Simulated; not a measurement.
# Charge state 0 of V_Rb in Rb2PtC2 (P-3m1)

Aim: the structure, spin and electronic states of V_Rb in Rb2PtC2 (P-3m1) with charge 0. The model is a cell of 40 host atoms with 1 Rb taken out.

Calculated with an electronic-structure code; plane-wave PAW DFT, PBEsol; relaxation and single points of a defect supercell.

### 1. The structure

The cell holds 39 atoms: 15 Rb, 8 Pt and 16 C. Cell: a = 10.682 Å, b = 10.682 Å, c = 10.394 Å, α = 90.0°, β = 90.0°, γ = 120.0°. It derives from Rb2PtC2 (space group P-3m1). Nearest the centre at fractional (0.333, 0.667, 0.363): C33 at 3.13 Å, C13 at 3.13 Å, C23 at 3.13 Å, Pt37 at 3.40 Å, Pt17 at 3.40 Å, Pt27 at 3.40 Å, C34 at 3.57 Å, C14 at 3.57 Å.

The host's dielectric constants go in as inputs: (3.53, 3.53, 15.04) for the electrons alone, (6.22, 6.22, 25.74) with the ions, computed on the host (DFPT, PBEsol).

The cell's shortest repeat is 10.4 Å.

The run is spin-polarised, with the moment locked to 1 μB.

### 2. Relaxing the atoms, PBEsol

Each atom starts 0.05 Å or so off its site in a random direction: a symmetric start keeps its symmetry, and would miss off-centre moves and Jahn–Teller distortions. Forces are taken at one point at (¼, ¼, ¼). The electron count is odd, so at least one spin is unpaired; this run locks the moment at 1 μB.

File q0_M1.relax/input.yaml:

```yaml
crystal:
  lattice:
    - [10.68232646, 6.0e-08, 0.0]
    - [-5.34116328, 9.25116606, 0.0]
    - [0.0, 0.0, 10.39360989]
  atoms:
    - { symbol: Rb, position: [0.16666667, 0.33333333, 0.13749822] }
    - { symbol: Rb, position: [0.33333333, 0.16666667, 0.36250178] }
    - { symbol: Pt, position: [0.0, 0.0, 0.0] }
    - { symbol: C, position: [0.0, 0.0, 0.3112807] }
    - { symbol: C, position: [0.0, 0.0, 0.1887193] }
    - { symbol: Rb, position: [0.16666667, 0.33333333, 0.63749822] }
    - { symbol: Rb, position: [0.33333333, 0.16666667, 0.86250178] }
    - { symbol: Pt, position: [0.0, 0.0, 0.5] }
    - { symbol: C, position: [0.0, 0.0, 0.8112807] }
    - { symbol: C, position: [0.0, 0.0, 0.6887193] }
    - { symbol: Rb, position: [0.16666667, 0.83333333, 0.13749822] }
    - { symbol: Pt, position: [0.0, 0.5, 0.0] }
    - { symbol: C, position: [0.0, 0.5, 0.3112807] }
    - { symbol: C, position: [0.0, 0.5, 0.1887193] }
    - { symbol: Rb, position: [0.16666667, 0.83333333, 0.63749822] }
    - { symbol: Rb, position: [0.33333333, 0.66666667, 0.86250178] }
    - { symbol: Pt, position: [0.0, 0.5, 0.5] }
    - { symbol: C, position: [0.0, 0.5, 0.8112807] }
    - { symbol: C, position: [0.0, 0.5, 0.6887193] }
    - { symbol: Rb, position: [0.66666667, 0.33333333, 0.13749822] }
    - { symbol: Rb, position: [0.83333333, 0.16666667, 0.36250178] }
    - { symbol: Pt, position: [0.5, 0.0, 0.0] }
    - { symbol: C, position: [0.5, 0.0, 0.3112807] }
    - { symbol: C, position: [0.5, 0.0, 0.1887193] }
    - { symbol: Rb, position: [0.66666667, 0.33333333, 0.63749822] }
    - { symbol: Rb, position: [0.83333333, 0.16666667, 0.86250178] }
    - { symbol: Pt, position: [0.5, 0.0, 0.5] }
    - { symbol: C, position: [0.5, 0.0, 0.8112807] }
    - { symbol: C, position: [0.5, 0.0, 0.6887193] }
    - { symbol: Rb, position: [0.66666667, 0.83333333, 0.13749822] }
    - { symbol: Rb, position: [0.83333333, 0.66666667, 0.36250178] }
    - { symbol: Pt, position: [0.5, 0.5, 0.0] }
    - { symbol: C, position: [0.5, 0.5, 0.3112807] }
    - { symbol: C, position: [0.5, 0.5, 0.1887193] }
    - { symbol: Rb, position: [0.66666667, 0.83333333, 0.63749822] }
    - { symbol: Rb, position: [0.83333333, 0.66666667, 0.86250178] }
    - { symbol: Pt, position: [0.5, 0.5, 0.5] }
    - { symbol: C, position: [0.5, 0.5, 0.8112807] }
    - { symbol: C, position: [0.5, 0.5, 0.6887193] }
  host:
    repeats: [2, 2, 2]
    atoms:
      - { symbol: Rb, position: [0.33333333, 0.66666667, 0.27499644] }
      - { symbol: Rb, position: [0.66666667, 0.33333333, 0.72500356] }
      - { symbol: Pt, position: [0.0, 0.0, 0.0] }
      - { symbol: C, position: [0.0, 0.0, 0.6225614] }
      - { symbol: C, position: [0.0, 0.0, 0.3774386] }
basis:
  ecutwfc: 420
  xc_grid: 2
hamiltonian:
  xc: pbesol
kpoints:
  mp_grid: { grid: [1, 1, 1], shift: [0.25, 0.25, 0.25] }
magnetization:
  spin_polarized: true
  initial_magnetization: 1
  spin_locking: { lock_magnetization: hard }
scf:
  occupations: { method: fixed }
  max_iter: 60
output:
  forces: true
  charged_corrections:
    epsilon: [3.53, 3.53, 15.04]
    static_epsilon: [6.22, 6.22, 25.74]
    defect_position: [0.333333, 0.666667, 0.35955]
relax:
  f_tol: 0.02
  max_steps: 80
  random_displacement: { amplitude: 0.05, seed: 1310 }
checkpoint:
  write: "../q0_M1.relax.run"
  compress: false
  write_wavefunctions: true
  write_every: 100000
```

The run is started by

```console
$ dft run input.yaml --threads 4 --pin off --max-ram 6594MiB --backend cpu --events-out ev --progress --plain --runs-dir out
```

Numbers of over 12 decimals in the logs are rounded to 6 here.

Log:

```text
[... repeated set-up lines and file paths are left out, and long positions are rounded to six places ...]
Engine: dft, aarch64-unknown-linux-gnu
Pseudopotentials: kind: paw
Pseudopotential: Rb, paw, valence charge 9, recommended cutoff 420 eV (normal), Rb.paw
Pseudopotential: Pt, paw, valence charge 18, recommended cutoff 420 eV (normal), Pt.paw
Pseudopotential: C, paw, valence charge 4, recommended cutoff 420 eV (normal), C.paw
Functional definition: PBEsol
  exchange = pbesol_x
  correlation = pbesol_c
Crystal: 39 atoms, lattice volume = 1027.138 Å³
Basis set: ecut = 420 eV, 20021 PW (Γ), exchange–correlation on 144×144×144 points (8 copies of the dense FFT grid, shifted against one another)
Bands: 211, of which v1, the nominal top of the filled ones, is band 172 counted from 1 (171 counted from 0)
Symmetry: 1 space group operations
k-points: 1
Non-local potential: Rb, projectors of the file, l = 0: 3, l = 1: 2, l = 2: 2
Non-local potential: Pt, projectors of the file, l = 0: 3, l = 1: 2, l = 2: 2, l = 3: 1
Non-local potential: C, projectors of the file, l = 0: 2, l = 1: 2, l = 2: 1
PAW form: soft (Blöchl's): semilocal exchange-correlation on the pseudo side does not see the compensation charge
PAW frozen core: Rb, regenerated for the run's functional, and the local potential with it (the file was generated under x = pbe(κ = 0.804, μ = 0.219515), c = pbe(β = 0.066725))
PAW frozen core: Pt, regenerated for the run's functional, and the local potential with it (the file was generated under x = pbe(κ = 0.804, μ = 0.219515), c = pbe(β = 0.066725))
PAW frozen core: C, regenerated for the run's functional, and the local potential with it (the file was generated under x = pbe(κ = 0.804, μ = 0.219515), c = pbe(β = 0.066725))
PAW one-centre angular grid: Rb, 110 points (default); XC on 64 Gauss nodes
PAW one-centre angular grid: Pt, 590 points (default); XC on 64 Gauss nodes
PAW one-centre angular grid: C, 110 points (default); XC on 64 Gauss nodes
Initial density: superposition of atomic densities (chi_scale 0.1, normalization cell, long waves kept (reshape's long-wave potential 0.10 eV rms))
Starting moments: Σ|m| = 1 μB on 39 of 39 sites
Initial wavefunctions: pseudopotential atomic-orbital guess
Functional: x = pbesol(κ = 0.804, μ = 0.123457), c = pbesol(β = 0.046)
SCF iter   1: F=—  HF=-151317.746631 eV  |F-HF|=—  |Δ(HF+E_count)|=         —  Δρ=7.04e-2 (↑6.80e-2 ↓7.04e-2)  dr2=3.66e2  dr2_m=1.54e-1  M=1.000 μB ∫|m|=1.033 μB  β_m=0.30  ethr=3.10e-3  ⟨swp⟩=5.0  Hψ=1430  notcnv=0  defer=66
preconditioner: auto → Resta (q_TF=auto, 2.272 Å⁻¹)  ε∞=4.1  [insulator: Δε(μ)=0.032 eV  Ē_g=10.329 eV  n_scr=210 (ndim 8)  ℏωp=18.3 eV  f_vac=0.031  ε∞_Penn≈4.1]
spin=Collinear: Resta preconditioning applied to the charge; magnetization (m = ρ↑ − ρ↓) channel mixes plain (no charge-response kernel on spin).
SCF iter   2: F=—  HF=-151272.511250 eV  |F-HF|=—  |Δ(HF+E_count)|=    4.52e1  Δρ=2.02e-2 (↑1.80e-2 ↓2.02e-2)  dr2=1.38e1  dr2_m=1.24e-1  M=1.000 μB ∫|m|=1.050 μB  β_m=0.29  ethr=3.10e-3  ⟨swp⟩=4.0  Hψ=966  notcnv=0  defer=75
SCF iter   3: F=—  HF=-151270.910752 eV  |F-HF|=—  |Δ(HF+E_count)|=    1.60e0  Δρ=1.39e-2 (↑1.24e-2 ↓1.39e-2)  dr2=5.55e0  dr2_m=6.75e-2  M=1.000 μB ∫|m|=1.060 μB  β_m=0.48  ethr=3.10e-3  ⟨swp⟩=2.0  Hψ=515  notcnv=0  defer=71
SCF iter   4: F=—  HF=-151270.308286 eV  |F-HF|=—  |Δ(HF+E_count)|=   6.02e-1  Δρ=1.05e-2 (↑6.47e-3 ↓1.05e-2)  dr2=3.88e0  dr2_m=1.22e-1  M=1.000 μB ∫|m|=1.092 μB  β_m=0.53  ethr=1.62e-3  ⟨swp⟩=3.0  Hψ=614  notcnv=0  defer=72
SCF iter   5: F=—  HF=-151269.930934 eV  |F-HF|=—  |Δ(HF+E_count)|=   3.77e-1  Δρ=5.94e-3 (↑2.33e-3 ↓5.94e-3)  dr2=1.36e0  dr2_m=6.42e-2  M=1.000 μB ∫|m|=1.089 μB  β_m=0.50  ethr=1.13e-3  ⟨swp⟩=2.0  Hψ=514  notcnv=0  defer=73
SCF iter   6: F=—  HF=-151270.010419 eV  |F-HF|=—  |Δ(HF+E_count)|=   7.95e-2  Δρ=7.17e-3 (↑1.52e-3 ↓7.17e-3)  dr2=1.81e0  dr2_m=9.99e-2  M=1.000 μB ∫|m|=1.113 μB  β_m=0.40  ethr=3.95e-4  ⟨swp⟩=3.5  Hψ=504  notcnv=0  defer=75
SCF iter   7: F=—  HF=-151269.961298 eV  |F-HF|=—  |Δ(HF+E_count)|=   4.91e-2  Δρ=6.51e-3 (↑1.03e-3 ↓6.51e-3)  dr2=1.46e0  dr2_m=9.49e-2  M=1.000 μB ∫|m|=1.121 μB  β_m=0.48  ethr=3.95e-4  ⟨swp⟩=2.0  Hψ=463  notcnv=0  defer=74
SCF iter   8: F=—  HF=-151269.969762 eV  |F-HF|=—  |Δ(HF+E_count)|=   8.46e-3  Δρ=5.03e-3 (↑7.27e-4 ↓5.03e-3)  dr2=8.48e-1  dr2_m=5.95e-2  M=1.000 μB ∫|m|=1.106 μB  β_m=0.51  ethr=3.95e-4  ⟨swp⟩=3.0  Hψ=358  notcnv=0  defer=73
SCF iter   9: F=—  HF=-151269.980955 eV  |F-HF|=—  |Δ(HF+E_count)|=   1.12e-2  Δρ=3.59e-3 (↑5.18e-4 ↓3.59e-3)  dr2=4.26e-1  dr2_m=3.04e-2  M=1.000 μB ∫|m|=1.099 μB  β_m=0.52  ethr=2.47e-4  ⟨swp⟩=1.0  Hψ=406  notcnv=0  defer=75
SCF iter  10: F=—  HF=-151269.983840 eV  |F-HF|=—  |Δ(HF+E_count)|=   2.89e-3  Δρ=3.46e-3 (↑2.95e-4 ↓3.46e-3)  dr2=3.95e-1  dr2_m=2.81e-2  M=1.000 μB ∫|m|=1.095 μB  β_m=0.73  ethr=1.24e-4  ⟨swp⟩=1.5  Hψ=408  notcnv=0  defer=75
SCF iter  11: F=—  HF=-151269.980041 eV  |F-HF|=—  |Δ(HF+E_count)|=   3.80e-3  Δρ=4.60e-3 (↑3.68e-4 ↓4.60e-3)  dr2=7.03e-1  dr2_m=4.88e-2  M=1.000 μB ∫|m|=1.097 μB  β_m=0.56  ethr=1.15e-4  ⟨swp⟩=3.5  Hψ=359  notcnv=0  defer=75
SCF iter  12: F=—  HF=-151269.969999 eV  |F-HF|=—  |Δ(HF+E_count)|=   1.00e-2  Δρ=1.55e-3 (↑1.09e-4 ↓1.55e-3)  dr2=7.33e-2  dr2_m=5.62e-3  M=1.000 μB ∫|m|=1.072 μB  β_m=0.78  ethr=1.15e-4  ⟨swp⟩=1.0  Hψ=352  notcnv=0  defer=75
SCF iter  13: F=—  HF=-151269.972406 eV  |F-HF|=—  |Δ(HF+E_count)|=   2.41e-3  Δρ=1.92e-3 (↑1.78e-4 ↓1.92e-3)  dr2=1.25e-1  dr2_m=8.46e-3  M=1.000 μB ∫|m|=1.077 μB  β_m=0.57  ethr=2.14e-5  ⟨swp⟩=3.0  Hψ=390  notcnv=0  defer=75
SCF iter  14: F=—  HF=-151269.969942 eV  |F-HF|=—  |Δ(HF+E_count)|=   2.46e-3  Δρ=7.04e-4 (↑5.50e-5 ↓7.04e-4)  dr2=1.64e-2  dr2_m=1.15e-3  M=1.000 μB ∫|m|=1.071 μB  β_m=0.54  ethr=2.14e-5  ⟨swp⟩=1.0  Hψ=406  notcnv=0  defer=75
SCF iter  15: F=—  HF=-151269.969842 eV  |F-HF|=—  |Δ(HF+E_count)|=   1.00e-4  Δρ=2.88e-4 (↑3.69e-5 ↓2.88e-4)  dr2=2.76e-3  dr2_m=1.95e-4  M=1.000 μB ∫|m|=1.070 μB  β_m=0.77  ethr=4.79e-6  ⟨swp⟩=1.5  Hψ=408  notcnv=0  defer=73
SCF iter  16: F=—  HF=-151269.971231 eV  |F-HF|=—  |Δ(HF+E_count)|=   1.39e-3  Δρ=4.67e-4 (↑4.69e-5 ↓4.67e-4)  dr2=7.50e-3  dr2_m=5.00e-4  M=1.000 μB ∫|m|=1.070 μB  β_m=0.52  ethr=8.05e-7  ⟨swp⟩=2.0  Hψ=495  notcnv=0  defer=70  recentre
SCF iter  17: F=—  HF=-151269.971164 eV  |F-HF|=—  |Δ(HF+E_count)|=   6.71e-5  Δρ=1.81e-4 (↑1.40e-5 ↓1.81e-4)  dr2=1.13e-3  dr2_m=7.60e-5  M=1.000 μB ∫|m|=1.070 μB  β_m=0.38  ethr=8.05e-7  ⟨swp⟩=2.0  Hψ=362  notcnv=0  defer=70
[...]
SCF iter   3: F=—  HF=-151270.892867 eV  |F-HF|=—  |Δ(HF+E_count)|=   1.02e-8  Δρ=6.44e-6 (↑1.19e-7 ↓6.44e-6)  dr2=1.08e-6  dr2_m=9.66e-8  M=1.000 μB ∫|m|=1.064 μB  β_m=0.09  ethr=6.13e-12  ⟨swp⟩=2.0  Hψ=403  notcnv=0  defer=70
iter 4 did not close the SCF: its close was put off for a magnetic moment that had not settled (scf_convergence_deferred on its scf_iter line)
SCF iter   4: F=-151270.892867 eV  HF=-151270.892867 eV  |F-HF|=6.52e-9  |Δ(HF+E_count)|=   4.13e-9  Δρ=6.82e-7 (↑1.05e-7 ↓6.82e-7)  dr2=9.68e-9  dr2_m=1.15e-9  M=1.000 μB ∫|m|=1.064 μB  β_m=0.09  ethr=6.13e-12  ⟨swp⟩=1.0  Hψ=782  notcnv=0
SCF iter   5: F=-151270.892867 eV  HF=-151270.892867 eV  |F-HF|=8.73e-11  |Δ(HF+E_count)|=  1.75e-10  Δρ=3.23e-7 (↑9.41e-8 ↓3.23e-7)  dr2=1.72e-9  dr2_m=2.74e-10  M=1.000 μB ∫|m|=1.064 μB  ethr=2.82e-12  ⟨swp⟩=1.0  Hψ=782  notcnv=0
SCF 7 converged in 5 iterations: F = -151270.892867 eV  dr2 = 1.72e-9
relax step   7: F+E_penalty+E_count = -151270.89286659 eV  Δ(F+E_penalty+E_count) = -1.737e-8 eV  max|allowed force component| = 1.017e-2 eV/Å  Δτ_max = 0.0000 Å  (5 SCF iters, accepted)
NSCF: frozen V_eff on 1 k-points
the band table was solved once a step of the walk had ended and its energy, with any forces and stress, was formed, with the checks that follow a solve (2019 applications of the Hamiltonian). They found nothing against the state; [...]
SCF converged after 5 iterations
Magnetization: 1.0000 μB (172.0000 up, 171.0000 down)
Absolute magnetization: 1.0567 μB (∫|ρ↑−ρ↓|, with the PAW one-centre terms)
Spin contamination: 0.0006 ħ² per cell (⟨S²⟩ above its minimum at these occupations)
Per-site moments (μB) at R_I (Å): [(0.000159762, 1.252957), (-7.875045662659593e-5, 1.276737), (0.037762, 0.805091), [... 36 left out ...]
Free energy (F): -151270.892867 eV
Harris-Foulkes:  -151270.892867 eV  (|F-HF|=8.73e-11)
Internal energy: -151270.892867 eV  (E = F + TS)
E sigma→0 (E₀):  -151270.892867 eV
Fermi energy:    5.371515 (↑ 5.336154, ↓ 5.371515) eV
--- Per-component energies (eV) ---
  E_band       = -4472.118885
  E_kinetic    = 9400.906537
  E_local      = -36986.600103  (includes V_loc(G=0)·N_el)
  E_nonlocal   = 4685.886766
  E_hartree    = 13419.519146
  E_xc         = -4773.288578
  E_vxc        = -5395.977045  (∫ρ·V_xc dr)
  E_paw        = -114594.577375  (= ΣΔE_a)
  E_vpaw       = -3015.375380  (= ΣTr[D̂ρ^β])
  E_aug_tail   = 0.001730  (compensation charges beyond the density's cutoff)
  E_ewald      = -22427.229508
  E_core_change = 4.488519  (= ΣΔE_core)
  E_smearing   = -0.000000  (= −TS)
  E_closure    = 0.000000  (closes the sum)
  Σ components = -151270.892867   (vs F -151270.892867, Δ=0.00e0)
--- Forces (eV/Å), atoms counted from 1 ---
  atom   1  Rb    -0.00156631    -0.00210650     0.00155025
  atom   2  Rb    -0.00041123    -0.00047613     0.00068309
  atom   3  Pt    -0.00408265     0.00235307     0.00898570
  atom   4  C     -0.00148979     0.00080736     0.00342479
  atom   5  C     -0.00026444    -0.00105252    -0.00037401
  atom   6  Rb    -0.00019374    -0.00162849    -0.00180989
  atom   7  Rb    -0.00168168     0.00031557    -0.00289942
  atom   8  Pt    -0.00641887    -0.00011545     0.01016579
  atom   9  C      0.00004120    -0.00081071    -0.00506378
  atom  10  C      0.00179857     0.00084669    -0.00645453
  atom  11  Rb    -0.00046605    -0.00103353     0.00098192
  atom  12  Pt     0.00049779    -0.00150410    -0.00438669
  atom  13  C      0.00113537     0.00115884     0.00450182
  atom  14  C     -0.00036531     0.00017888     0.00014909
  atom  15  Rb    -0.00052379     0.00055283    -0.00056073
  atom  16  Rb    -0.00077987     0.00195409     0.00190834
  atom  17  Pt    -0.00266039    -0.00294239    -0.00336361
  atom  18  C      0.00027143     0.00024385     0.00295641
  atom  19  C     -0.00001994     0.00065450    -0.00305970
  atom  20  Rb    -0.00120265     0.00120415     0.00311284
  atom  21  Rb     0.00390515    -0.00231267     0.00006313
  atom  22  Pt     0.00311903    -0.00429278    -0.00407050
  atom  23  C     -0.00032385    -0.00236506     0.00429372
  atom  24  C     -0.00026393     0.00077293    -0.00019303
  atom  25  Rb     0.00053921    -0.00010290    -0.00039305
  atom  26  Rb     0.00189167     0.00007833    -0.00299805
  atom  27  Pt     0.00150239     0.00136992    -0.00396939
  atom  28  C      0.00042630     0.00110147     0.00192352
  atom  29  C      0.00083645    -0.00038444    -0.00227736
  atom  30  Rb     0.00086793     0.00084698     0.00192017
  atom  31  Rb     0.00005237     0.00093106    -0.00017854
  atom  32  Pt     0.00293300     0.00174417    -0.00341676
  atom  33  C     -0.00147314     0.00067399     0.00485694
  atom  34  C     -0.00065327    -0.00017930     0.00051011
  atom  35  Rb     0.00197213     0.00010024    -0.00103632
  atom  36  Rb    -0.00068557     0.00083548    -0.00297674
  atom  37  Pt     0.00295875     0.00098778    -0.00450368
  atom  38  C     -0.00030579     0.00102891     0.00300832
  atom  39  C      0.00108119     0.00057150    -0.00101078
  max |Σ_I F_I| component: 5.62e-6 eV/Å
--- Band table (eV) ---
  k-point 0 ↑: bands = ["-91.5917", "-91.5819", "-91.5668", "-91.5653", [... 203 left out ...] "11.1075", "11.1300", "11.1664", "11.1786"]
  k-point 0 ↓: bands = ["-91.5545", "-91.5461", "-91.5405", "-91.5307", [... 203 left out ...] "11.1227", "11.1426", "11.1789", "11.1916"]
--- Relaxed structure (7 steps of the walk, 7 accepted, 0 SCFs on fresh bases) ---
  F+E_penalty+E_count = -151270.89286659 eV   max|allowed force component| = 1.017e-2 eV/Å
  atoms:
    - { symbol: Rb, position: [0.177508, 0.355138, 0.163557] }
    - { symbol: Rb, position: [0.332818, 0.166407, 0.359877] }
    - { symbol: Pt, position: [-0.000128, -0.000721, 0.017200] }
    - { symbol: C, position: [0.000158, -0.000447, 0.328151] }
    - { symbol: C, position: [0.000147, -0.000293, 0.204982] }
    - { symbol: Rb, position: [0.171821, 0.344368, 0.623156] }
    - { symbol: Rb, position: [0.325825, 0.162534, 0.864083] }
    - { symbol: Pt, position: [5.897044573758062e-5, -0.000778, 0.516379] }
    - { symbol: C, position: [-0.000135, -0.000615, 0.828384] }
    - { symbol: C, position: [-6.797916725348983e-5, -0.000510, 0.705216] }
    - { symbol: Rb, position: [0.177654, 0.821977, 0.164762] }
    - { symbol: Pt, position: [-0.003808, 0.497891, -0.007236] }
    - { symbol: C, position: [-0.008428, 0.495502, 0.304074] }
    - { symbol: C, position: [-0.009110, 0.495237, 0.181111] }
    - { symbol: Rb, position: [0.172326, 0.827582, 0.623288] }
    - { symbol: Rb, position: [0.332959, 0.666029, 0.865655] }
    - { symbol: Pt, position: [-0.006482, 0.496610, 0.492233] }
    - { symbol: C, position: [-0.001139, 0.499197, 0.804077] }
    - { symbol: C, position: [-0.002749, 0.498457, 0.680961] }
    - { symbol: Rb, position: [0.666388, 0.333425, 0.133945] }
    - { symbol: Rb, position: [0.833643, 0.166125, 0.359943] }
    - { symbol: Pt, position: [0.501656, 0.003484, -0.007288] }
    - { symbol: C, position: [0.504112, 0.008089, 0.304022] }
    - { symbol: C, position: [0.504249, 0.008620, 0.181031] }
    - { symbol: Rb, position: [0.666702, 0.333490, 0.639842] }
    - { symbol: Rb, position: [0.836885, 0.162536, 0.864434] }
    - { symbol: Pt, position: [0.503461, 0.006566, 0.492176] }
    - { symbol: C, position: [0.500385, 0.000728, 0.804029] }
    - { symbol: C, position: [0.501379, 0.002618, 0.680904] }
    - { symbol: Rb, position: [0.645688, 0.823061, 0.162939] }
    - { symbol: Rb, position: [0.832778, 0.666324, 0.359801] }
    - { symbol: Pt, position: [0.501144, 0.498205, -0.005693] }
    - { symbol: C, position: [0.503696, 0.496154, 0.305634] }
    - { symbol: C, position: [0.504114, 0.496002, 0.182656] }
    - { symbol: Rb, position: [0.655358, 0.827845, 0.623024] }
    - { symbol: Rb, position: [0.836355, 0.673073, 0.864118] }
    - { symbol: Pt, position: [0.502579, 0.496536, 0.493832] }
    - { symbol: C, position: [0.499804, 0.499119, 0.805614] }
    - { symbol: C, position: [0.500636, 0.498263, 0.682480] }
```

Elapsed: 3.9 min, on 4 threads of Arm Neoverse V2, shared host; peak memory 2.4 GiB; 15 min of CPU time.

[end of part 1 of 2]

[Logs are printed without paths, hosts, clocks, repeated set-up lines and the standing remarks that a program may print on its own settings, such as how far it seeks lower states.]

[Hosts, paths, dates, database ids (printed as entryN), source tags and the programs' standing remarks are cut or masked in the printed files.]

[A defect's name tells the site on which it was built; relaxed atoms can leave that site.]

[For some hosts the program warned that the k-mesh of the response run may be too coarse for force constants and the static dielectric constant; such warnings are not shown here.]
